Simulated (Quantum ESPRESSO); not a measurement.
# CrAgS2: parallel and opposed starts, part 2 of 2

Aim: find out which collinear order of CrAgS2 costs least.

Quantum ESPRESSO 7.5; LDA with U = 3.5 eV on Cr d (ortho-atomic projectors); plane waves with GBRV 1.5 LDA potentials, no spin-orbit coupling.

So far, largest spin moment in the atom's sphere (μB): step 2 (start 1: ferro +) 2.92.

The database entry behind the starting cell differs from later determinations by our own check (c about 0.3 % short), so it need not match the best structure at ambient conditions.

### 3. Run 2, typed as antiferro q=(0,0,1/2) +−

This order needs a doubled cell of 8 atoms. The wavevector q is in fractions of the reciprocal vectors of the crystal's primitive cell, as the cells of these inputs are built from it; moments change sign between cells as cos(2π q·R).

File pw.in:

```
&CONTROL
  calculation = 'scf'
  prefix = 'pwscf'
  outdir = './tmp'
  pseudo_dir = './pseudo'
  disk_io = 'nowf'
/
&SYSTEM
  ibrav = 0
  nat = 8
  ntyp = 4
  ecutwfc = 40
  ecutrho = 280
  nbnd = 58
  occupations = 'smearing'
  smearing = 'fd'
  degauss = 0.00367493
  nspin = 2
  starting_magnetization(1) = 0.2143
  starting_magnetization(2) = -0.2143
  starting_magnetization(3) = 0
  starting_magnetization(4) = 0
/
&ELECTRONS
  conv_thr = 1.6d-08
  electron_maxstep = 150
  mixing_beta = 0.3
/
ATOMIC_SPECIES
Cr1    51.9961 cr_lda_v1.5.uspp.F.UPF
Cr2    51.9961 cr_lda_v1.5.uspp.F.UPF
Ag    107.8682 ag_lda_v1.4.uspp.F.UPF
S      32.0600 s_lda_v1.4.uspp.F.UPF
CELL_PARAMETERS angstrom
   1.7487000000    1.0096124157    6.8270000000
  -1.7487000000    1.0096124157    6.8270000000
   0.0000000000   -4.0384496630   13.6540000000
ATOMIC_POSITIONS crystal
Cr1     0.0000000000    0.0000000000    0.0000000000
Cr2     0.0000000000    0.0000000000    0.5000000000
Ag      0.1560000000    0.1560000000    0.0780000000
Ag      0.1560000000    0.1560000000    0.5780000000
S       0.2713000000    0.2713000000    0.1356500000
S       0.2713000000    0.2713000000    0.6356500000
S       0.7341000000    0.7341000000    0.3670500000
S       0.7341000000    0.7341000000    0.8670500000
K_POINTS automatic
6 6 3 0 0 0
HUBBARD {ortho-atomic}
U Cr1-3d 3.5000
U Cr2-3d 3.5000
```

Command:

```console
> OMP_NUM_THREADS=1 mpirun -n 4 pw.x -nk 4 -in pw.in > pw.out
```

Output:

```text
[banner, memory and clock lines left out]
Program PWSCF v.7.5 starts

     Message from routine setup:
     using ibrav=0 with symmetry is DISCOURAGED, use correct ibrav instead

     bravais-lattice index     =            0
     lattice parameter (alat)  =      13.4536  a.u.
     unit-cell volume          =     976.0628 (a.u.)^3
     number of atoms/cell      =            8
     number of atomic types    =            4
     number of electrons       =        90.00
     number of Kohn-Sham states=           58
     kinetic-energy cutoff     =      40.0000  Ry
     charge density cutoff     =     280.0000  Ry
     scf convergence threshold =      1.6E-08
     mixing beta               =       0.3000
     number of iterations used =            8  plain     mixing
     Exchange-correlation=  SLA  PZ   NOGX NOGC
                           (   1   1   0   0   0   0   0)
     Hubbard projectors: ortho-atomic
     Hubbard parameters of DFT+U (Dudarev formulation) in eV:
     U(Cr1-3d) =  3.5000
     U(Cr2-3d) =  3.5000

     Internal variables: lda_plus_u =T, lda_plus_u_kind = 0

     Internal variables: orbital_resolved =F, hub_pot_fix =F, apply_U = F

     celldm(1)=  13.453629  celldm(2)=   0.000000  celldm(3)=   0.000000
     celldm(4)=   0.000000  celldm(5)=   0.000000  celldm(6)=   0.000000

     crystal axes: (cart. coord. in units of alat)
               a(1) = (   0.245626   0.141812   0.958935 )
               a(2) = (  -0.245626   0.141812   0.958935 )
               a(3) = (   0.000000  -0.567249   1.917871 )

     reciprocal axes: (cart. coord. in units 2 pi/alat)
               b(1) = (  2.035613  1.175262  0.347608 )
               b(2) = ( -2.035613  1.175262  0.347608 )
               b(3) = ( -0.000000 -1.175262  0.173804 )

     PseudoPot. # 1 for Cr read from file:
     cr_lda_v1.5.uspp.F.UPF
     Pseudo is Ultrasoft + core correction, Zval = 14.0

     PseudoPot. # 2 for Cr read from file:
     cr_lda_v1.5.uspp.F.UPF
     Pseudo is Ultrasoft + core correction, Zval = 14.0

     PseudoPot. # 3 for Ag read from file:
     ag_lda_v1.4.uspp.F.UPF
     Pseudo is Ultrasoft + core correction, Zval = 19.0

     PseudoPot. # 4 for S  read from file:
     s_lda_v1.4.uspp.F.UPF
     Pseudo is Ultrasoft + core correction, Zval =  6.0

     atomic species   valence    mass     pseudopotential
     Cr1              14.00    51.99610     Cr( 1.00)
     Cr2              14.00    51.99610     Cr( 1.00)
     Ag               19.00   107.86820     Ag( 1.00)
     S                 6.00    32.06000     S ( 1.00)

     Starting magnetic structure
     atomic species   magnetization
     Cr1             0.214
     Cr2            -0.214
     Ag              0.000
     S               0.000

      2 Sym. Ops. (no inversion) found

   Cartesian axes

     site n.     atom                  positions (alat units)
         1        Cr1    tau(   1) = (   0.0000000   0.0000000   0.0000000  )
         2        Cr2    tau(   2) = (   0.0000000  -0.2836247   0.9589354  )
         3        Ag     tau(   3) = (  -0.0000000  -0.0000000   0.4487817  )
         4        Ag     tau(   4) = (  -0.0000000  -0.2836247   1.4077171  )
         5        S      tau(   5) = (   0.0000000  -0.0000000   0.7804775  )
         6        S      tau(   6) = (   0.0000000  -0.2836247   1.7394128  )
         7        S      tau(   7) = (  -0.0000000  -0.0000000   2.1118633  )
         8        S      tau(   8) = (  -0.0000000  -0.2836247   3.0707987  )

     number of k points=    34  Fermi-Dirac smearing, width (Ry)=  0.0037
                       cart. coord. in units 2pi/alat
        k(    1) = (   0.0000000   0.0000000   0.0000000), wk =   0.0092593
        k(    2) = (  -0.0000000  -0.3917540   0.0579346), wk =   0.0185185
        k(    3) = (  -0.3392689   0.1958770   0.0579346), wk =   0.0370370
        k(    4) = (  -0.3392689  -0.1958770   0.1158692), wk =   0.0370370
        k(    5) = (  -0.3392689   0.5876309   0.0000000), wk =   0.0370370
        [... 29 further k-points ...]

     Dense  grid:    77257 G-vectors     FFT dimensions: (  72,  72, 144)

     Smooth grid:    33311 G-vectors     FFT dimensions: (  60,  60, 120)

     Check: negative core charge=   -0.000003
     Generating pointlists ...
     new r_m :   0.1382 (alat units)  1.8597 (a.u.) for type    1
     new r_m :   0.1382 (alat units)  1.8597 (a.u.) for type    2
     new r_m :   0.1368 (alat units)  1.8408 (a.u.) for type    3
     new r_m :   0.1368 (alat units)  1.8408 (a.u.) for type    4

     Initial potential from superposition of free atoms

     starting charge      86.9998, renormalised to      90.0000

     negative rho (up, down):  6.478E-04 6.478E-04

     STARTING HUBBARD OCCUPATIONS:

     =================== HUBBARD OCCUPATIONS ===================
     ------------------------ ATOM    1 ------------------------
     Tr[ns(  1)] (up, down, total) =   3.40000  0.00000  3.40000
     Atomic magnetic moment for atom   1 =   3.40000
     [... lines left out ...]
     ------------------------ ATOM    2 ------------------------
     Tr[ns(  2)] (up, down, total) =   0.00000  3.40000  3.40000
     Atomic magnetic moment for atom   2 =  -3.40000
     [... lines left out ...]
     Number of occupied Hubbard levels =    6.8000

     Atomic wfc used for Hubbard projectors are orthogonalized

     Starting wfcs are   62 randomized atomic wfcs

     Self-consistent Calculation

     iteration #  1     ecut=    40.00 Ry     beta= 0.30
     Davidson diagonalization with overlap
     ethr =  1.00E-02,  avg # of iterations =  5.6

     =================== HUBBARD OCCUPATIONS ===================
     ------------------------ ATOM    1 ------------------------
     Tr[ns(  1)] (up, down, total) =   4.84769  3.83068  8.67838
     Atomic magnetic moment for atom   1 =   1.01701
     [... lines left out ...]
     ------------------------ ATOM    2 ------------------------
     Tr[ns(  2)] (up, down, total) =   3.82972  4.84795  8.67768
     Atomic magnetic moment for atom   2 =  -1.01823
     [... lines left out ...]
     Number of occupied Hubbard levels =   17.3561

     negative rho (up, down):  5.847E-05 5.825E-05

     total energy              =    -992.98477394 Ry
     estimated scf accuracy    <     104.03046224 Ry

     total magnetization       =    -0.00 Bohr mag/cell
     absolute magnetization    =     2.93 Bohr mag/cell

     iteration #  2     ecut=    40.00 Ry     beta= 0.30
     Davidson diagonalization with overlap
     ethr =  1.00E-02,  avg # of iterations =  4.5

     negative rho (up, down):  1.680E-04 1.678E-04

     total energy              =   -1030.99026911 Ry
     estimated scf accuracy    <     191.40202427 Ry

     total magnetization       =    -0.00 Bohr mag/cell
     absolute magnetization    =     0.22 Bohr mag/cell

     [... further iterations left out ...]

     iteration # 19     ecut=    40.00 Ry     beta= 0.30
     Davidson diagonalization with overlap
     ethr =  3.53E-10,  avg # of iterations =  2.1

     negative rho (up, down):  3.310E-03 3.310E-03

     total energy              =   -1038.67392680 Ry
     estimated scf accuracy    <       0.00000009 Ry

     total magnetization       =     0.00 Bohr mag/cell
     absolute magnetization    =     7.04 Bohr mag/cell

     iteration # 20     ecut=    40.00 Ry     beta= 0.30
     Davidson diagonalization with overlap
     ethr =  9.89E-11,  avg # of iterations =  2.7

     negative rho (up, down):  3.310E-03 3.310E-03

     Magnetic moment per site  (integrated on atomic sphere of radius R)
     atom   1 (R=0.138)  charge= 11.8492  magn=  2.8707
     atom   2 (R=0.138)  charge= 11.8492  magn= -2.8707
     atom   3 (R=0.137)  charge= 16.3937  magn=  0.0005
     atom   4 (R=0.137)  charge= 16.3937  magn= -0.0005
     atom   5 (R=0.137)  charge=  4.0203  magn= -0.0408
     atom   6 (R=0.137)  charge=  4.0203  magn=  0.0408
     atom   7 (R=0.137)  charge=  3.9875  magn=  0.0301
     atom   8 (R=0.137)  charge=  3.9875  magn= -0.0301

     End of self-consistent calculation

     =================== HUBBARD OCCUPATIONS ===================
     ------------------------ ATOM    1 ------------------------
     Tr[ns(  1)] (up, down, total) =   3.85049  0.57282  4.42330
     Atomic magnetic moment for atom   1 =   3.27767
     [... lines left out ...]
     ------------------------ ATOM    2 ------------------------
     Tr[ns(  2)] (up, down, total) =   0.57283  3.85050  4.42333
     Atomic magnetic moment for atom   2 =  -3.27768
     [... lines left out ...]
     Number of occupied Hubbard levels =    8.8466

     [... lines left out ...]
     the Fermi energy is    10.2958 ev

!    total energy              =   -1038.67392683 Ry
     estimated scf accuracy    <          7.5E-09 Ry
     smearing contrib. (-TS)   =      -0.00000102 Ry
     internal energy E=F+TS    =   -1038.67392581 Ry

     The total energy is F=E-TS. E is the sum of the following terms:
     one-electron contribution =    -568.64483612 Ry
     hartree contribution      =     316.61106952 Ry
     xc contribution           =    -135.47060310 Ry
     ewald contribution        =    -651.43877931 Ry
     Hubbard energy            =       0.26922320 Ry

     total magnetization       =    -0.00 Bohr mag/cell
     absolute magnetization    =     7.04 Bohr mag/cell

     convergence has been achieved in  20 iterations
```

Run time: 6.2 min. Hardware: 4 MPI ranks of Intel Xeon Platinum 8488C (Sapphire Rapids), shared host; peak memory 1.2 GiB.

Spin moment in the atom's sphere by atom:

| atom | spin moment in the atom's sphere (μB) |
| --- | --- |
| Cr1 | 2.87 |
| Cr2 | -2.87 |
| Ag3 | 0.00 |
| Ag4 | 0.00 |
| S5 | -0.04 |
| S6 | 0.04 |
| S7 | 0.03 |
| S8 | -0.03 |

This step gave:

* smearing term TS: 1.39e-5 eV
* magnetization: 0 μB
* absolute magnetization: 7.044 μB
* final state: antiferromagnetic

### 4. The states side by side

An order is kept where moments of 0.15 μB or more survive with the typed signs; meshes match where a doubled cell samples the same k points as the first cell.

Orders:

| start | final state | typed order kept | energy over the lowest (meV a seeded atom) | largest site moment (μB) | net moment (μB a cell of the first run) | mesh matched | CPU time (s) |
| --- | --- | --- | --- | --- | --- | --- | --- |
| ferro + | ferromagnetic | yes | 0 | 2.918 | 3 | yes | 318.9 |
| antiferro q=(0,0,1/2) +- | antiferromagnetic | yes | 37.46 | 2.871 | 0 | yes | 1476 |

### 5. The lowest state again, with its states saved

File pw.in:

```
&CONTROL
  calculation = 'scf'
  prefix = 'pwscf'
  outdir = './tmp'
  pseudo_dir = './pseudo'
  disk_io = 'low'
/
&SYSTEM
  ibrav = 0
  celldm(1) = 8
  nat = 4
  ntyp = 3
  ecutwfc = 40
  ecutrho = 280
  nbnd = 37
  occupations = 'smearing'
  smearing = 'fd'
  degauss = 0.00367493
  nspin = 2
  starting_magnetization(1) = 0.2143
  starting_magnetization(2) = 0
  starting_magnetization(3) = 0
/
&ELECTRONS
  conv_thr = 8d-09
  electron_maxstep = 150
  mixing_beta = 0.3
/
ATOMIC_SPECIES
Cr     51.9961 cr_lda_v1.5.uspp.F.UPF
Ag    107.8682 ag_lda_v1.4.uspp.F.UPF
S      32.0600 s_lda_v1.4.uspp.F.UPF
CELL_PARAMETERS alat
   0.4130705092666    0.2384863697119    1.6126450316025
  -0.4130705092666    0.2384863697119    1.6126450316025
   0.0000000000000   -0.4769727394473    1.6126450316025
ATOMIC_POSITIONS crystal
Cr      0.0000000000    0.0000000000    0.0000000000
Ag      0.1560000000    0.1560000000    0.1560000000
S       0.2713000000    0.2713000000    0.2713000000
S       0.7341000000    0.7341000000    0.7341000000
K_POINTS automatic
6 6 6 0 0 0
HUBBARD {ortho-atomic}
U Cr-3d 3.5000
```

Output:

```text
     [... lines left out ...]
Program PWSCF v.7.5 starts
     [... lines left out ...]
     number of atoms/cell      =            4
     [... lines left out ...]
     number of electrons       =        45.00
     number of Kohn-Sham states=           37
     kinetic-energy cutoff     =      40.0000  Ry
     charge density cutoff     =     280.0000  Ry
     scf convergence threshold =      8.0E-09
     [... lines left out ...]
      6 Sym. Ops. (no inversion) found
     [... lines left out ...]
     number of k points=    32  Fermi-Dirac smearing, width (Ry)=  0.0037
     [... lines left out ...]
     iteration # 18     ecut=    40.00 Ry     beta= 0.30
     [... lines left out ...]
     Magnetic moment per site  (integrated on atomic sphere of radius R)
     atom   1 (R=0.232)  charge= 11.8534  magn=  2.9180
     atom   2 (R=0.230)  charge= 16.3934  magn= -0.0188
     atom   3 (R=0.230)  charge=  4.0183  magn= -0.1312
     atom   4 (R=0.230)  charge=  3.9880  magn= -0.0941
     [... lines left out ...]
     Tr[ns(  1)] (up, down, total) =   3.87313  0.55285  4.42598
     [... lines left out ...]
     the Fermi energy is    10.2270 ev
!    total energy              =    -519.33971658 Ry
     estimated scf accuracy    <          4.2E-09 Ry
     smearing contrib. (-TS)   =      -0.00000220 Ry
     [... lines left out ...]
     total magnetization       =     3.00 Bohr mag/cell
     absolute magnetization    =     3.64 Bohr mag/cell
     convergence has been achieved in  18 iterations
```

Run time: 87 s. Hardware: 4 MPI ranks; peak memory 0.63 GiB; 5.8 min of CPU time.

Read from the output:

| Property | Result |
| --- | --- |
| smearing term TS | 2.99e-5 eV |
| magnetization | 3 μB |
| absolute magnetization | 3.642 μB |
| final state | ferromagnetic |
| largest moment | 2.918 μB |

### 6. Löwdin moments

projwfc.x projects the saved states on orthogonalised atomic orbitals of the pseudopotential files.

Output:

```text
[banner, memory and clock lines left out]
Program PROJWFC v.7.5 starts

     [... lines left out ...]
     IMPORTANT: XC functional enforced from input :
     Exchange-correlation= PZ
                           (   1   1   0   0   0   0   0)
     Any further DFT definition will be discarded
     Please, verify this is what you really want

     G-vector sticks info

     Check: negative core charge=   -0.000003

     negative rho (up, down):  0.000E+00 3.392E-03

     Gaussian broadening (read from input): ngauss,degauss=   0    0.010000

     Calling projwave ....

  Problem Sizes
  natomwfc =           31
  nbnd     =           37
  nkstot   =           64
  npwx     =         2120
  nkb      =           72

     Atomic states used for projection
     (read from pseudopotential files):

     state #   1: atom   1 (Cr ), wfc  1 (l=0 m= 1)
     state #   2: atom   1 (Cr ), wfc  2 (l=1 m= 1)
     state #   3: atom   1 (Cr ), wfc  2 (l=1 m= 2)
     state #   4: atom   1 (Cr ), wfc  2 (l=1 m= 3)
     state #   5: atom   1 (Cr ), wfc  3 (l=0 m= 1)
     state #   6: atom   1 (Cr ), wfc  4 (l=2 m= 1)
     state #   7: atom   1 (Cr ), wfc  4 (l=2 m= 2)
     state #   8: atom   1 (Cr ), wfc  4 (l=2 m= 3)
     state #   9: atom   1 (Cr ), wfc  4 (l=2 m= 4)
     state #  10: atom   1 (Cr ), wfc  4 (l=2 m= 5)
     state #  11: atom   2 (Ag ), wfc  1 (l=0 m= 1)
     state #  12: atom   2 (Ag ), wfc  2 (l=1 m= 1)
     state #  13: atom   2 (Ag ), wfc  2 (l=1 m= 2)
     state #  14: atom   2 (Ag ), wfc  2 (l=1 m= 3)
     state #  15: atom   2 (Ag ), wfc  3 (l=2 m= 1)
     state #  16: atom   2 (Ag ), wfc  3 (l=2 m= 2)
     state #  17: atom   2 (Ag ), wfc  3 (l=2 m= 3)
     state #  18: atom   2 (Ag ), wfc  3 (l=2 m= 4)
     state #  19: atom   2 (Ag ), wfc  3 (l=2 m= 5)
     state #  20: atom   2 (Ag ), wfc  4 (l=0 m= 1)
     state #  21: atom   2 (Ag ), wfc  5 (l=1 m= 1)
     state #  22: atom   2 (Ag ), wfc  5 (l=1 m= 2)
     state #  23: atom   2 (Ag ), wfc  5 (l=1 m= 3)
     state #  24: atom   3 (S  ), wfc  1 (l=0 m= 1)
     state #  25: atom   3 (S  ), wfc  2 (l=1 m= 1)
     state #  26: atom   3 (S  ), wfc  2 (l=1 m= 2)
     state #  27: atom   3 (S  ), wfc  2 (l=1 m= 3)
     state #  28: atom   4 (S  ), wfc  1 (l=0 m= 1)
     state #  29: atom   4 (S  ), wfc  2 (l=1 m= 1)
     state #  30: atom   4 (S  ), wfc  2 (l=1 m= 2)
     state #  31: atom   4 (S  ), wfc  2 (l=1 m= 3)

 [... projections of the bands left out ...]

Lowdin Charges:

     Atom #   1: total charge =  12.9216, s =  2.4999, p =  5.9958, d =  4.4260,
                 spin up      =   8.1421, s =  1.2706,
                 spin up      =   8.1421, p =  2.9984, pz=  0.9994, px=  0.9995, py=  0.9995,
                 spin up      =   8.1421, d =  3.8731, dz2=  0.9729, dxz=  0.6293, dyz=  0.6293, dx2-y2=  0.8208, dxy=  0.8208,
                 spin down    =   4.7796, s =  1.2293,
                 spin down    =   4.7796, p =  2.9974, pz=  0.9991, px=  0.9991, py=  0.9991,
                 spin down    =   4.7796, d =  0.5528, dz2=  0.0411, dxz=  0.1553, dyz=  0.1553, dx2-y2=  0.1006, dxy=  0.1006,
                 polarization =   3.3625, s =  0.0413, p =  0.0010, d =  3.3203,
     Atom #   2: total charge =  19.3343, s =  2.5023, p =  7.0279, d =  9.8041,
                 spin up      =   9.6615, s =  1.2544,
                 spin up      =   9.6615, p =  3.5144, pz=  1.2326, px=  1.1409, py=  1.1409,
                 spin up      =   9.6615, d =  4.8927, dz2=  0.9646, dxz=  0.9783, dyz=  0.9783, dx2-y2=  0.9857, dxy=  0.9857,
                 spin down    =   9.6728, s =  1.2480,
                 spin down    =   9.6728, p =  3.5135, pz=  1.2336, px=  1.1399, py=  1.1399,
                 spin down    =   9.6728, d =  4.9113, dz2=  0.9616, dxz=  0.9864, dyz=  0.9864, dx2-y2=  0.9885, dxy=  0.9885,
                 polarization =  -0.0113, s =  0.0064, p =  0.0009, d = -0.0186,
     Atom #   3: total charge =   6.2873, s =  1.6773, p =  4.6099, d =  0.0000,
                 spin up      =   3.0253, s =  0.8354,
                 spin up      =   3.0253, p =  2.1899, pz=  0.7137, px=  0.7381, py=  0.7381,
                 spin up      =   3.0253, d =  0.0000, dz2=  0.0000, dxz=  0.0000, dyz=  0.0000, dx2-y2=  0.0000, dxy=  0.0000,
                 spin down    =   3.2620, s =  0.8419,
                 spin down    =   3.2620, p =  2.4200, pz=  0.7563, px=  0.8319, py=  0.8319,
                 spin down    =   3.2620, d =  0.0000, dz2=  0.0000, dxz=  0.0000, dyz=  0.0000, dx2-y2=  0.0000, dxy=  0.0000,
                 polarization =  -0.2367, s = -0.0065, p = -0.2302, d =  0.0000,
     Atom #   4: total charge =   6.2584, s =  1.6652, p =  4.5932, d =  0.0000,
                 spin up      =   3.0483, s =  0.8312,
                 spin up      =   3.0483, p =  2.2171, pz=  0.7314, px=  0.7428, py=  0.7428,
                 spin up      =   3.0483, d =  0.0000, dz2=  0.0000, dxz=  0.0000, dyz=  0.0000, dx2-y2=  0.0000, dxy=  0.0000,
                 spin down    =   3.2101, s =  0.8340,
                 spin down    =   3.2101, p =  2.3761, pz=  0.7686, px=  0.8037, py=  0.8037,
                 spin down    =   3.2101, d =  0.0000, dz2=  0.0000, dxz=  0.0000, dyz=  0.0000, dx2-y2=  0.0000, dxy=  0.0000,
                 polarization =  -0.1617, s = -0.0028, p = -0.1590, d =  0.0000,
     Spilling Parameter:   0.0044
```

The job ended after 2.4 s (4 MPI ranks; peak memory 0.41 GiB).

| atom | moment in the sphere (μB) | Löwdin moment (μB) | Löwdin charge (e) |
| --- | --- | --- | --- |
| Cr1 | 2.918 | 3.362 | 12.922 |
| Ag2 | -0.019 | -0.011 | 19.334 |
| S3 | -0.131 | -0.237 | 6.287 |
| S4 | -0.094 | -0.162 | 6.258 |

### 7. Occupations of the corrected shells in the lowest state

Occupations of the Hubbard shells:

| block | type | shell | spin | electrons | occupation numbers |
| --- | --- | --- | --- | --- | --- |
| 1 | Cr | 3d | up | 3.873 | 0.477 0.477 0.973 0.973 0.973 |
| 1 | Cr | 3d | down | 0.5529 | 0.041 0.048 0.048 0.208 0.208 |

### 8. Summary of results

```yaml
lowest_state_found: ferromagnetic (from ferro +)
largest_site_moment: 2.92 μB
next_state_with_moments: antiferromagnetic, 37.5 meV a seeded atom higher
```

In words: The largest moment reads 2.92 μB in the sphere and 3.36 μB by Löwdin projection; a site moment hangs on how space is shared out. This is the lowest of 2 collinear or spinless starts, no proof of the ground state.

[Logs and program files are shortened in this print: banners, set-up blocks, solver, clock and traceback lines can be left out without a mark of their own.]

[Logs are printed without paths, hosts, clocks, repeated set-up lines and the standing remarks that a program may print on its own settings, such as how far it seeks lower states.]

[Hosts, paths, dates, database ids (printed as entryN), source tags and the programs' standing remarks are cut or masked in the printed files.]

[Where a cell is said to come from a database of computed structures, the database is the Materials Project.]
